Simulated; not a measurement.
## The substitutional impurity Si_N in AlN (P6_3mc) at charge 0

Aim: the structure, spin and electronic states of Si_N in AlN (P6_3mc) with charge 0. The model is a cell of 72 host atoms with 1 N taken out and 1 Si put in.

Method: plane-wave PAW DFT, r2SCAN; relaxation and single points of a defect supercell.

## (1) The starting structure

The cell holds 72 atoms: 36 Al, 35 N and 1 Si. Its edges and angles: a = 9.320 Å, b = 9.320 Å, c = 9.956 Å, α = 90.0°, β = 90.0°, γ = 120.0°. It derives from AlN (space group P6_3mc). Nearest the centre at fractional (0.556, 0.444, 0.440): Si35 at 0.00 Å, Al26 at 1.89 Å, Al58 at 1.89 Å, Al34 at 1.89 Å, Al33 at 1.90 Å, N28 at 3.07 Å, N32 at 3.07 Å, N60 at 3.07 Å.

Structure file:

```xyz
72
Lattice="9.3196 0.0000 0.0000 -4.6598 8.0710 0.0000 0.0000 0.0000 9.9565" Properties=species:S:1:pos:R:3 pbc="T T T"
Al    1.5533    0.8968    2.4852
Al    0.0000    1.7936    4.9743
N     1.5533    0.8968    4.3848
N     0.0000    1.7936    1.8957
Al    1.5533    0.8968    7.4634
Al    0.0000    1.7936    9.9525
N     1.5533    0.8968    9.3631
N     0.0000    1.7936    6.8739
Al    0.0000    3.5871    2.4852
Al   -1.5533    4.4839    4.9743
N     0.0000    3.5871    4.3848
N    -1.5533    4.4839    1.8957
Al    0.0000    3.5871    7.4634
Al   -1.5533    4.4839    9.9525
N     0.0000    3.5871    9.3631
N    -1.5533    4.4839    6.8739
Al   -1.5533    6.2774    2.4852
Al   -3.1065    7.1742    4.9743
N    -1.5533    6.2774    4.3848
N    -3.1065    7.1742    1.8957
Al   -1.5533    6.2774    7.4634
Al   -3.1065    7.1742    9.9525
N    -1.5533    6.2774    9.3631
N    -3.1065    7.1742    6.8739
Al    4.6598    0.8968    2.4852
Al    3.1065    1.7936    4.9743
N     4.6598    0.8968    4.3848
N     3.1065    1.7936    1.8957
Al    4.6598    0.8968    7.4634
Al    3.1065    1.7936    9.9525
N     4.6598    0.8968    9.3631
N     3.1065    1.7936    6.8739
Al    3.1065    3.5871    2.4852
Al    1.5533    4.4839    4.9743
Si    3.1065    3.5871    4.3848
N     1.5533    4.4839    1.8957
Al    3.1065    3.5871    7.4634
Al    1.5533    4.4839    9.9525
N     3.1065    3.5871    9.3631
N     1.5533    4.4839    6.8739
Al    1.5533    6.2774    2.4852
Al    0.0000    7.1742    4.9743
N     1.5533    6.2774    4.3848
N     0.0000    7.1742    1.8957
Al    1.5533    6.2774    7.4634
Al    0.0000    7.1742    9.9525
N     1.5533    6.2774    9.3631
N     0.0000    7.1742    6.8739
Al    7.7663    0.8968    2.4852
Al    6.2130    1.7936    4.9743
N     7.7663    0.8968    4.3848
N     6.2130    1.7936    1.8957
Al    7.7663    0.8968    7.4634
Al    6.2130    1.7936    9.9525
N     7.7663    0.8968    9.3631
N     6.2130    1.7936    6.8739
Al    6.2130    3.5871    2.4852
Al    4.6598    4.4839    4.9743
N     6.2130    3.5871    4.3848
N     4.6598    4.4839    1.8957
Al    6.2130    3.5871    7.4634
Al    4.6598    4.4839    9.9525
N     6.2130    3.5871    9.3631
N     4.6598    4.4839    6.8739
Al    4.6598    6.2774    2.4852
Al    3.1065    7.1742    4.9743
N     4.6598    6.2774    4.3848
N     3.1065    7.1742    1.8957
Al    4.6598    6.2774    7.4634
Al    3.1065    7.1742    9.9525
N     4.6598    6.2774    9.3631
N     3.1065    7.1742    6.8739
```

Known beforehand: the electronic dielectric constant, (4.49, 4.49, 4.72), and the static one, (8.15, 8.15, 9.65), computed on the host (DFPT, PBEsol, on the r2SCAN cell), and a cell off the functional's own equilibrium shifts the ionic part.

The cell's shortest repeat is 9.3 Å.

The run is spin-polarised, with the moment locked to 1 μB.

## (2) Relaxing the atoms, r2SCAN

Random displacements of about 0.05 Å break the site symmetry at the start, so that the relaxation can reach a distorted minimum if there is one. Forces are taken at one point at (¼, ¼, ¼). The electron count is odd, so at least one spin is unpaired; this run locks the moment at 1 μB.

q0_M1.relax/input.yaml reads:

```yaml
crystal:
  lattice:
    - [9.31956554, 9.0e-08, 0.0]
    - [-4.65978284, 8.07098046, 0.0]
    - [0.0, 0.0, 9.95647772]
  atoms:
    - { symbol: Al, position: [0.22222222, 0.11111111, 0.24960167] }
    - { symbol: Al, position: [0.11111111, 0.22222222, 0.49960167] }
    - { symbol: "N", position: [0.22222222, 0.11111111, 0.44039833] }
    - { symbol: "N", position: [0.11111111, 0.22222222, 0.19039833] }
    - { symbol: Al, position: [0.22222222, 0.11111111, 0.74960167] }
    - { symbol: Al, position: [0.11111111, 0.22222222, 0.99960167] }
    - { symbol: "N", position: [0.22222222, 0.11111111, 0.94039833] }
    - { symbol: "N", position: [0.11111111, 0.22222222, 0.69039833] }
    - { symbol: Al, position: [0.22222222, 0.44444444, 0.24960167] }
    - { symbol: Al, position: [0.11111111, 0.55555556, 0.49960167] }
    - { symbol: "N", position: [0.22222222, 0.44444444, 0.44039833] }
    - { symbol: "N", position: [0.11111111, 0.55555556, 0.19039833] }
    - { symbol: Al, position: [0.22222222, 0.44444444, 0.74960167] }
    - { symbol: Al, position: [0.11111111, 0.55555556, 0.99960167] }
    - { symbol: "N", position: [0.22222222, 0.44444444, 0.94039833] }
    - { symbol: "N", position: [0.11111111, 0.55555556, 0.69039833] }
    - { symbol: Al, position: [0.22222222, 0.77777778, 0.24960167] }
    - { symbol: Al, position: [0.11111111, 0.88888889, 0.49960167] }
    - { symbol: "N", position: [0.22222222, 0.77777778, 0.44039833] }
    - { symbol: "N", position: [0.11111111, 0.88888889, 0.19039833] }
    - { symbol: Al, position: [0.22222222, 0.77777778, 0.74960167] }
    - { symbol: Al, position: [0.11111111, 0.88888889, 0.99960167] }
    - { symbol: "N", position: [0.22222222, 0.77777778, 0.94039833] }
    - { symbol: "N", position: [0.11111111, 0.88888889, 0.69039833] }
    - { symbol: Al, position: [0.55555556, 0.11111111, 0.24960167] }
    - { symbol: Al, position: [0.44444444, 0.22222222, 0.49960167] }
    - { symbol: "N", position: [0.55555556, 0.11111111, 0.44039833] }
    - { symbol: "N", position: [0.44444444, 0.22222222, 0.19039833] }
    - { symbol: Al, position: [0.55555556, 0.11111111, 0.74960167] }
    - { symbol: Al, position: [0.44444444, 0.22222222, 0.99960167] }
    - { symbol: "N", position: [0.55555556, 0.11111111, 0.94039833] }
    - { symbol: "N", position: [0.44444444, 0.22222222, 0.69039833] }
    - { symbol: Al, position: [0.55555556, 0.44444444, 0.24960167] }
    - { symbol: Al, position: [0.44444444, 0.55555556, 0.49960167] }
    - { symbol: Si, position: [0.55555556, 0.44444444, 0.44039833] }
    - { symbol: "N", position: [0.44444444, 0.55555556, 0.19039833] }
    - { symbol: Al, position: [0.55555556, 0.44444444, 0.74960167] }
    - { symbol: Al, position: [0.44444444, 0.55555556, 0.99960167] }
    - { symbol: "N", position: [0.55555556, 0.44444444, 0.94039833] }
    - { symbol: "N", position: [0.44444444, 0.55555556, 0.69039833] }
    - { symbol: Al, position: [0.55555556, 0.77777778, 0.24960167] }
    - { symbol: Al, position: [0.44444444, 0.88888889, 0.49960167] }
    - { symbol: "N", position: [0.55555556, 0.77777778, 0.44039833] }
    - { symbol: "N", position: [0.44444444, 0.88888889, 0.19039833] }
    - { symbol: Al, position: [0.55555556, 0.77777778, 0.74960167] }
    - { symbol: Al, position: [0.44444444, 0.88888889, 0.99960167] }
    - { symbol: "N", position: [0.55555556, 0.77777778, 0.94039833] }
    - { symbol: "N", position: [0.44444444, 0.88888889, 0.69039833] }
    - { symbol: Al, position: [0.88888889, 0.11111111, 0.24960167] }
    - { symbol: Al, position: [0.77777778, 0.22222222, 0.49960167] }
    - { symbol: "N", position: [0.88888889, 0.11111111, 0.44039833] }
    - { symbol: "N", position: [0.77777778, 0.22222222, 0.19039833] }
    - { symbol: Al, position: [0.88888889, 0.11111111, 0.74960167] }
    - { symbol: Al, position: [0.77777778, 0.22222222, 0.99960167] }
    - { symbol: "N", position: [0.88888889, 0.11111111, 0.94039833] }
    - { symbol: "N", position: [0.77777778, 0.22222222, 0.69039833] }
    - { symbol: Al, position: [0.88888889, 0.44444444, 0.24960167] }
    - { symbol: Al, position: [0.77777778, 0.55555556, 0.49960167] }
    - { symbol: "N", position: [0.88888889, 0.44444444, 0.44039833] }
    - { symbol: "N", position: [0.77777778, 0.55555556, 0.19039833] }
    - { symbol: Al, position: [0.88888889, 0.44444444, 0.74960167] }
    - { symbol: Al, position: [0.77777778, 0.55555556, 0.99960167] }
    - { symbol: "N", position: [0.88888889, 0.44444444, 0.94039833] }
    - { symbol: "N", position: [0.77777778, 0.55555556, 0.69039833] }
    - { symbol: Al, position: [0.88888889, 0.77777778, 0.24960167] }
    - { symbol: Al, position: [0.77777778, 0.88888889, 0.49960167] }
    - { symbol: "N", position: [0.88888889, 0.77777778, 0.44039833] }
    - { symbol: "N", position: [0.77777778, 0.88888889, 0.19039833] }
    - { symbol: Al, position: [0.88888889, 0.77777778, 0.74960167] }
    - { symbol: Al, position: [0.77777778, 0.88888889, 0.99960167] }
    - { symbol: "N", position: [0.88888889, 0.77777778, 0.94039833] }
    - { symbol: "N", position: [0.77777778, 0.88888889, 0.69039833] }
  host:
    repeats: [3, 3, 2]
    atoms:
      - { symbol: Al, position: [0.66666667, 0.33333333, 0.49920333] }
      - { symbol: Al, position: [0.33333333, 0.66666667, 0.99920333] }
      - { symbol: "N", position: [0.66666667, 0.33333333, 0.88079667] }
      - { symbol: "N", position: [0.33333333, 0.66666667, 0.38079667] }
basis:
  ecutwfc: 500
  xc_grid: 2
hamiltonian:
  xc: r2scan
  pseudopotentials: { kind: paw, paw: { folder: soft_1 } }
kpoints:
  mp_grid: { grid: [1, 1, 1], shift: [0.25, 0.25, 0.25] }
magnetization:
  spin_polarized: true
  initial_magnetization: 1
  spin_locking: { lock_magnetization: hard }
scf:
  occupations: { method: fixed }
  max_iter: 60
output:
  forces: true
  charged_corrections:
    epsilon: [4.49, 4.49, 4.72]
    static_epsilon: [8.15, 8.15, 9.65]
    defect_position: [0.555556, 0.444444, 0.440398]
relax:
  f_tol: 0.02
  max_steps: 80
  random_displacement: { amplitude: 0.05, seed: 4856 }
checkpoint:
  write: "../q0_M1.relax.run"
  compress: false
  write_wavefunctions: true
  write_every: 100000
```

Command:

```sh
$ dft run input.yaml --threads 4 --pin off --max-ram 7536MiB --backend cpu --events-out ev --progress --plain --runs-dir out
```

Numbers of over 12 decimals in the logs are rounded to 6 here.

The log of the run:

```text
[... repeated set-up lines and file paths are left out, and long positions are rounded to six places ...]
Warning: This run holds its total moment fixed (magnetization.spin_locking.lock_magnetization: hard) and mixes its density by anderson or broyden (scf.mixing.algorithm, typed or taken by auto). [...]
Engine: dft, aarch64-unknown-linux-gnu
Pseudopotentials: kind: paw
Pseudopotential: Al, paw, valence charge 3, recommended cutoff 500 eV (meta_gga), soft_1/Al.paw
Pseudopotential: N, paw, valence charge 5, recommended cutoff 500 eV (meta_gga), soft_1/N.paw
Pseudopotential: Si, paw, valence charge 4, recommended cutoff 500 eV (meta_gga), soft_1/Si.paw
Functional definition: r2SCAN
  parameter k0 = 0.174
  parameter k1 = 0.065
  parameter a1 = 4.9479
  exchange = r2scan_x(k0 = k0, k1 = k1, a1 = a1)
  correlation = r2scan_c
Crystal: 72 atoms, lattice volume = 748.907 Å³
Basis set: ecut = 500 eV, 18913 PW (Γ), exchange–correlation on 144×144×150 points (8 copies of the dense FFT grid, shifted against one another)
Bands: 216, of which v1, the nominal top of the filled ones, is band 144 counted from 1 (143 counted from 0)
Symmetry: 1 space group operations
k-points: 1
Non-local potential: Al, projectors of the file, l = 0: 2, l = 1: 2, l = 2: 1
Non-local potential: N, projectors of the file, l = 0: 2, l = 1: 2, l = 2: 1
Non-local potential: Si, projectors of the file, l = 0: 2, l = 1: 2, l = 2: 1
PAW form: soft (Blöchl's): semilocal exchange-correlation on the pseudo side does not see the compensation charge
PAW frozen core: Al, regenerated for the run's functional (the file was generated under x = pbe(κ = 0.804, μ = 0.219515), c = pbe(β = 0.066725))
PAW frozen core: N, regenerated for the run's functional (the file was generated under x = pbe(κ = 0.804, μ = 0.219515), c = pbe(β = 0.066725))
PAW frozen core: Si, regenerated for the run's functional (the file was generated under x = pbe(κ = 0.804, μ = 0.219515), c = pbe(β = 0.066725))
PAW one-centre angular grid: Al, 302 points (default); XC on 160 Gauss nodes
PAW one-centre angular grid: N, 302 points (default); XC on 160 Gauss nodes
PAW one-centre angular grid: Si, 302 points (default); XC on 160 Gauss nodes
Initial density: superposition of atomic densities (chi_scale 0.1, normalization cell, long waves kept (reshape's long-wave potential 0.35 eV rms))
Starting moments: Σ|m| = 1 μB on 72 of 72 sites
Initial wavefunctions: pseudopotential atomic-orbital guess
Functional: x = r2scan, c = r2scan; τ floored in thin density (d = 2e-4 eV/Å³)
SCF iter   1: F=—  HF=-33699.393449 eV  |F-HF|=—  |Δ(HF+E_count)|=         —  Δρ=6.58e-2 (↑6.58e-2 ↓6.48e-2)  dr2=1.63e2  dr2_τ=4.56e0  dr2_m=4.12e-2  M=1.000 μB ∫|m|=1.002 μB  β_m=1.20  ethr=3.10e-3  ⟨swp⟩=6.0  Hψ=1428  notcnv=0  defer=140
preconditioner: auto → Resta (q_TF=auto, 2.325 Å⁻¹)  ε∞=3.4  [insulator: Δε(μ)=0.118 eV  Ē_g=14.967 eV  n_scr=156 (ndim 8)  ℏωp=23.0 eV  f_vac=0.000  ε∞_Penn≈3.4]
spin=Collinear: Resta preconditioning applied to the charge; magnetization (m = ρ↑ − ρ↓) channel mixes plain (no charge-response kernel on spin).
SCF iter   2: F=—  HF=-33667.782031 eV  |F-HF|=—  |Δ(HF+E_count)|=    3.16e1  Δρ=3.47e-2 (↑3.47e-2 ↓3.47e-2)  dr2=4.71e1  dr2_τ=3.43e-1  dr2_m=9.52e-3  M=1.000 μB ∫|m|=1.163 μB  β_m=1.20  ethr=3.10e-3  ⟨swp⟩=3.0  Hψ=750  notcnv=0  defer=140  κ⁻¹=1.0e0(r=1)
SCF iter   3: F=—  HF=-33662.725734 eV  |F-HF|=—  |Δ(HF+E_count)|=    5.06e0  Δρ=1.73e-2 (↑1.73e-2 ↓1.73e-2)  dr2=6.16e0  dr2_τ=5.85e-2  dr2_m=3.22e-3  M=1.000 μB ∫|m|=1.234 μB  β_m=1.20  ethr=3.10e-3  ⟨swp⟩=3.0  Hψ=1051  notcnv=0  defer=140  κ⁻¹=6.4e-2(r=2)
SCF iter   4: F=—  HF=-33663.222251 eV  |F-HF|=—  |Δ(HF+E_count)|=   4.97e-1  Δρ=1.14e-2 (↑1.14e-2 ↓1.14e-2)  dr2=1.97e0  dr2_τ=2.81e-2  dr2_m=2.46e-4  M=1.000 μB ∫|m|=1.216 μB  β_m=1.20  ethr=2.15e-3  ⟨swp⟩=3.5  Hψ=522  notcnv=0  defer=140  κ⁻¹=7.5e-3(r=3)
SCF iter   5: F=—  HF=-33663.359269 eV  |F-HF|=—  |Δ(HF+E_count)|=   1.37e-1  Δρ=1.77e-3 (↑1.74e-3 ↓1.77e-3)  dr2=9.74e-2  dr2_τ=8.98e-4  dr2_m=4.40e-4  M=1.000 μB ∫|m|=1.199 μB  β_m=1.20  ethr=6.85e-4  ⟨swp⟩=2.5  Hψ=569  notcnv=0  defer=141  κ⁻¹=2.3e-4(r=4)
SCF iter   6: F=—  HF=-33663.367384 eV  |F-HF|=—  |Δ(HF+E_count)|=   8.12e-3  Δρ=7.31e-4 (↑7.18e-4 ↓7.31e-4)  dr2=1.13e-2  dr2_τ=1.48e-4  dr2_m=2.20e-4  M=1.000 μB ∫|m|=1.199 μB  β_m=1.20  ethr=3.39e-5  ⟨swp⟩=3.0  Hψ=520  notcnv=0  defer=141  κ⁻¹=5.9e-5(r=5)
SCF iter   7: F=—  HF=-33663.368546 eV  |F-HF|=—  |Δ(HF+E_count)|=   1.16e-3  Δρ=3.76e-4 (↑3.75e-4 ↓3.76e-4)  dr2=2.59e-3  dr2_τ=3.37e-5  dr2_m=2.39e-5  M=1.000 μB ∫|m|=1.191 μB  β_m=1.20  ethr=3.95e-6  ⟨swp⟩=3.0  Hψ=521  notcnv=0  defer=141  κ⁻¹=1.4e-5(r=6)
SCF iter   8: F=—  HF=-33663.368473 eV  |F-HF|=—  |Δ(HF+E_count)|=   7.34e-5  Δρ=1.75e-4 (↑1.75e-4 ↓1.69e-4)  dr2=5.90e-4  dr2_τ=7.15e-6  dr2_m=1.07e-5  M=1.000 μB ∫|m|=1.189 μB  β_m=1.20  ethr=9.04e-7  ⟨swp⟩=2.0  Hψ=653  notcnv=0  defer=141  κ⁻¹=4.6e-6(r=7)
SCF iter   9: F=—  HF=-33663.368620 eV  |F-HF|=—  |Δ(HF+E_count)|=   1.48e-4  Δρ=8.65e-5 (↑6.25e-5 ↓8.65e-5)  dr2=1.44e-4  dr2_τ=9.30e-7  dr2_m=5.72e-6  M=1.000 μB ∫|m|=1.190 μB  β_m=1.20  ethr=2.06e-7  ⟨swp⟩=2.0  Hψ=514  notcnv=0  defer=141  κ⁻¹=5.4e-7(r=8)
[...]
relax step   7: F+E_penalty+E_count = -33671.26592967 eV  Δ(F+E_penalty+E_count) = -1.465e-2 eV  max|allowed force component| = 1.688e-1 eV/Å  Δτ_max = 0.0311 Å  (8 SCF iters, dr2 threshold 2.15e-5 eV, accepted)
relax step   8: F+E_penalty+E_count = -33671.27931341 eV  Δ(F+E_penalty+E_count) = -1.338e-2 eV  max|allowed force component| = 2.849e-1 eV/Å  Δτ_max = 0.0584 Å  (9 SCF iters, dr2 threshold 1.92e-5 eV, accepted)
relax step   9: F+E_penalty+E_count = -33671.26016541 eV  Δ(F+E_penalty+E_count) = +1.915e-2 eV  max|allowed force component| = 5.138e-1 eV/Å  Δτ_max = 0.0515 Å  (8 SCF iters, dr2 threshold 5.48e-5 eV, rejected (line search))
relax step  10: F+E_penalty+E_count = -33671.29609082 eV  Δ(F+E_penalty+E_count) = -1.678e-2 eV  max|allowed force component| = 2.081e-2 eV/Å  Δτ_max = 0.0248 Å  (11 SCF iters, accepted)
[...]
relax step  11: F+E_penalty+E_count = -33671.29631388 eV  Δ(F+E_penalty+E_count) = -2.231e-4 eV  max|allowed force component| = 1.724e-2 eV/Å  Δτ_max = 0.0051 Å  (8 SCF iters, accepted)
NSCF: frozen V_eff on 1 k-points
the band table was solved once a step of the walk had ended and its energy, with any forces and stress, was formed, with the checks that follow a solve (2366 applications of the Hamiltonian). They found nothing against the state; [...]
iter 1 solved again at ethr=2.03e-12 eV; its pass at ethr=3.10e-3 eV (dr2=5.83e-9 eV) is discarded
SCF iter   1: F=—  HF=-33671.296314 eV  |F-HF|=—  |Δ(HF+E_count)|=         —  Δρ=5.07e-7 (↑4.73e-7 ↓5.07e-7)  dr2=5.81e-9  dr2_τ=4.29e-11  dr2_m=2.58e-10  M=1.000 μB ∫|m|=1.206 μB  β_m=1.20  ethr=2.03e-12  ⟨swp⟩=2.0  Hψ=1483  notcnv=0
SCF iter   2: F=-33671.296314 eV  HF=-33671.296314 eV  |F-HF|=4.22e-10  |Δ(HF+E_count)|=   2.04e-9  Δρ=3.83e-7 (↑3.25e-7 ↓3.83e-7)  dr2=3.45e-9  dr2_τ=1.78e-11  dr2_m=6.37e-11  M=1.000 μB ∫|m|=1.206 μB  ethr=2.03e-12  ⟨swp⟩=3.0  Hψ=934  notcnv=0
SCF 12 converged in 2 iterations: F = -33671.296314 eV  dr2 = 3.45e-9
NSCF: frozen V_eff on 1 k-points
the band table was solved once a step of the walk had ended and its energy, with any forces and stress, was formed, with the checks that follow a solve (1545 applications of the Hamiltonian). They found nothing against the state; [...]
SCF converged after 2 iterations
Stability not checked: this state was not tested for a lower state beside it, because the mixer in use, unlike msr1, does not test its closes by its own steps (another_mixer; see scf.mixing.algorithm and scf.lower_state_search)
Magnetization: 1.0000 μB (144.0000 up, 143.0000 down)
Absolute magnetization: 1.2129 μB (∫|ρ↑−ρ↓|, with the PAW one-centre terms)
Spin contamination: 0.0104 ħ² per cell (⟨S²⟩ above its minimum at these occupations)
Per-site moments (μB) at R_I (Å): [(6.224345851037433e-5, 0.778645), (-0.000139813, 0.775910), (-0.00338616, 0.755819), [... 69 left out ...]
Free energy (F): -33671.296314 eV
Harris-Foulkes:  -33671.296314 eV  (|F-HF|=4.22e-10)
Internal energy: -33671.296314 eV  (E = F + TS)
E sigma→0 (E₀):  -33671.296314 eV
Fermi energy:    8.677201 (↑ 8.544200, ↓ 8.677201) eV
--- Per-component energies (eV) ---
  E_band       = 451.725635
  E_kinetic    = 5613.360210
  E_local      = -7491.145311  (includes V_loc(G=0)·N_el)
  E_nonlocal   = 1567.817650
  E_hartree    = 2814.933427
  E_xc         = -3468.542622
  E_vxc        = -4222.004259  (∫ρ·V_xc dr)
  E_paw        = -22171.392131  (= ΣΔE_a)
  E_vpaw       = -869.856661  (= ΣTr[D̂ρ^β])
  E_aug_tail   = 0.000326  (compensation charges beyond the density's cutoff)
  E_vtau       = 223.686874  (kinetic-family band-sum trace: ∫τ·v_τ [+ j·A + Jᵃ·Aᵃ] dr)
  E_ewald      = -10533.052769
  E_core_change = -3.275093  (= ΣΔE_core)
  E_smearing   = -0.000000  (= −TS)
  E_closure    = -0.000000  (closes the sum)
  Σ components = -33671.296314   (vs F -33671.296314, Δ=0.00e0)
--- Forces (eV/Å), atoms counted from 1 ---
  atom   1  Al    -0.00333097    -0.00230224     0.00922306
  atom   2  Al    -0.00159292    -0.01213797     0.00091530
  [... 23 atoms left out ...]
  atom  26  Al    -0.01726118    -0.00000409     0.00751774
  [... 1 atom left out ...]
  atom  28  N      0.00174612    -0.00308997     0.00180620
  [... 3 atoms left out ...]
  atom  32  N     -0.00227138     0.00312335    -0.00673629
  atom  33  Al     0.00485194     0.00009580    -0.00816123
  atom  34  Al    -0.00407833    -0.00566775     0.01198192
  atom  35  Si     0.00434439    -0.00541834     0.00620482
  [... 4 atoms left out ...]
  atom  40  N      0.00504731    -0.00336673    -0.00926806
  [... 17 atoms left out ...]
  atom  58  Al    -0.00069077     0.01011835     0.00849570
  [... 1 atom left out ...]
  atom  60  N      0.00508648     0.00003660    -0.00009191
  [... 3 atoms left out ...]
  atom  64  N     -0.00546294    -0.00031830    -0.00352883
  [... 8 atoms left out ...]
  max |Σ_I F_I| component: 1.84e-2 eV/Å
--- Band table (eV) ---
  k-point 0 ↑: bands = ["-8.7283", "-8.4302", "-8.3854", "-8.2473", [... 208 left out ...] "17.9345", "18.0205", "18.0824", "18.1947"]
  k-point 0 ↓: bands = ["-8.7193", "-8.4168", "-8.3792", "-8.2337", [... 208 left out ...] "17.9575", "18.0530", "18.1270", "18.2389"]
--- Relaxed structure (11 steps of the walk, 9 accepted, 0 SCFs on fresh bases) ---
  F+E_penalty+E_count = -33671.29631388 eV   max|allowed force component| = 1.724e-2 eV/Å
  atoms:
    - { symbol: Al, position: [0.224159, 0.111327, 0.249052] }
    - { symbol: Al, position: [0.110712, 0.222184, 0.499571] }
    [... 23 atoms left out ...]
    - { symbol: Al, position: [0.421628, 0.189776, 0.513294] }
    [... 1 atom left out ...]
    - { symbol: N, position: [0.439454, 0.211269, 0.175344] }
    [... 3 atoms left out ...]
    - { symbol: N, position: [0.439719, 0.213663, 0.700991] }
    - { symbol: Al, position: [0.558163, 0.441738, 0.202740] }
    - { symbol: Al, position: [0.428821, 0.571215, 0.518698] }
    - { symbol: Si, position: [0.556306, 0.443563, 0.428163] }
    [... 4 atoms left out ...]
    - { symbol: N, position: [0.440365, 0.559531, 0.703883] }
    [... 17 atoms left out ...]
    - { symbol: Al, position: [0.810094, 0.578300, 0.513225] }
    [... 1 atom left out ...]
    - { symbol: N, position: [0.788624, 0.560431, 0.175354] }
    [... 3 atoms left out ...]
    - { symbol: N, position: [0.786275, 0.560256, 0.700943] }
    [... 8 atoms left out ...]
```

Wall time 6.7 min (4 threads of Arm Neoverse V1, shared host); peak memory 2.7 GiB; 27 min of CPU time.

[end of part 1 of 2]

[Logs are printed without paths, hosts, clocks, repeated set-up lines and the standing remarks that a program may print on its own settings, such as how far it seeks lower states.]

[Hosts, paths, dates, database ids (printed as entryN), source tags and the programs' standing remarks are cut or masked in the printed files.]

[A defect's name tells the site on which it was built; relaxed atoms can leave that site.]

[For some hosts the program warned that the k-mesh of the response run may be too coarse for force constants and the static dielectric constant; such warnings are not shown here.]
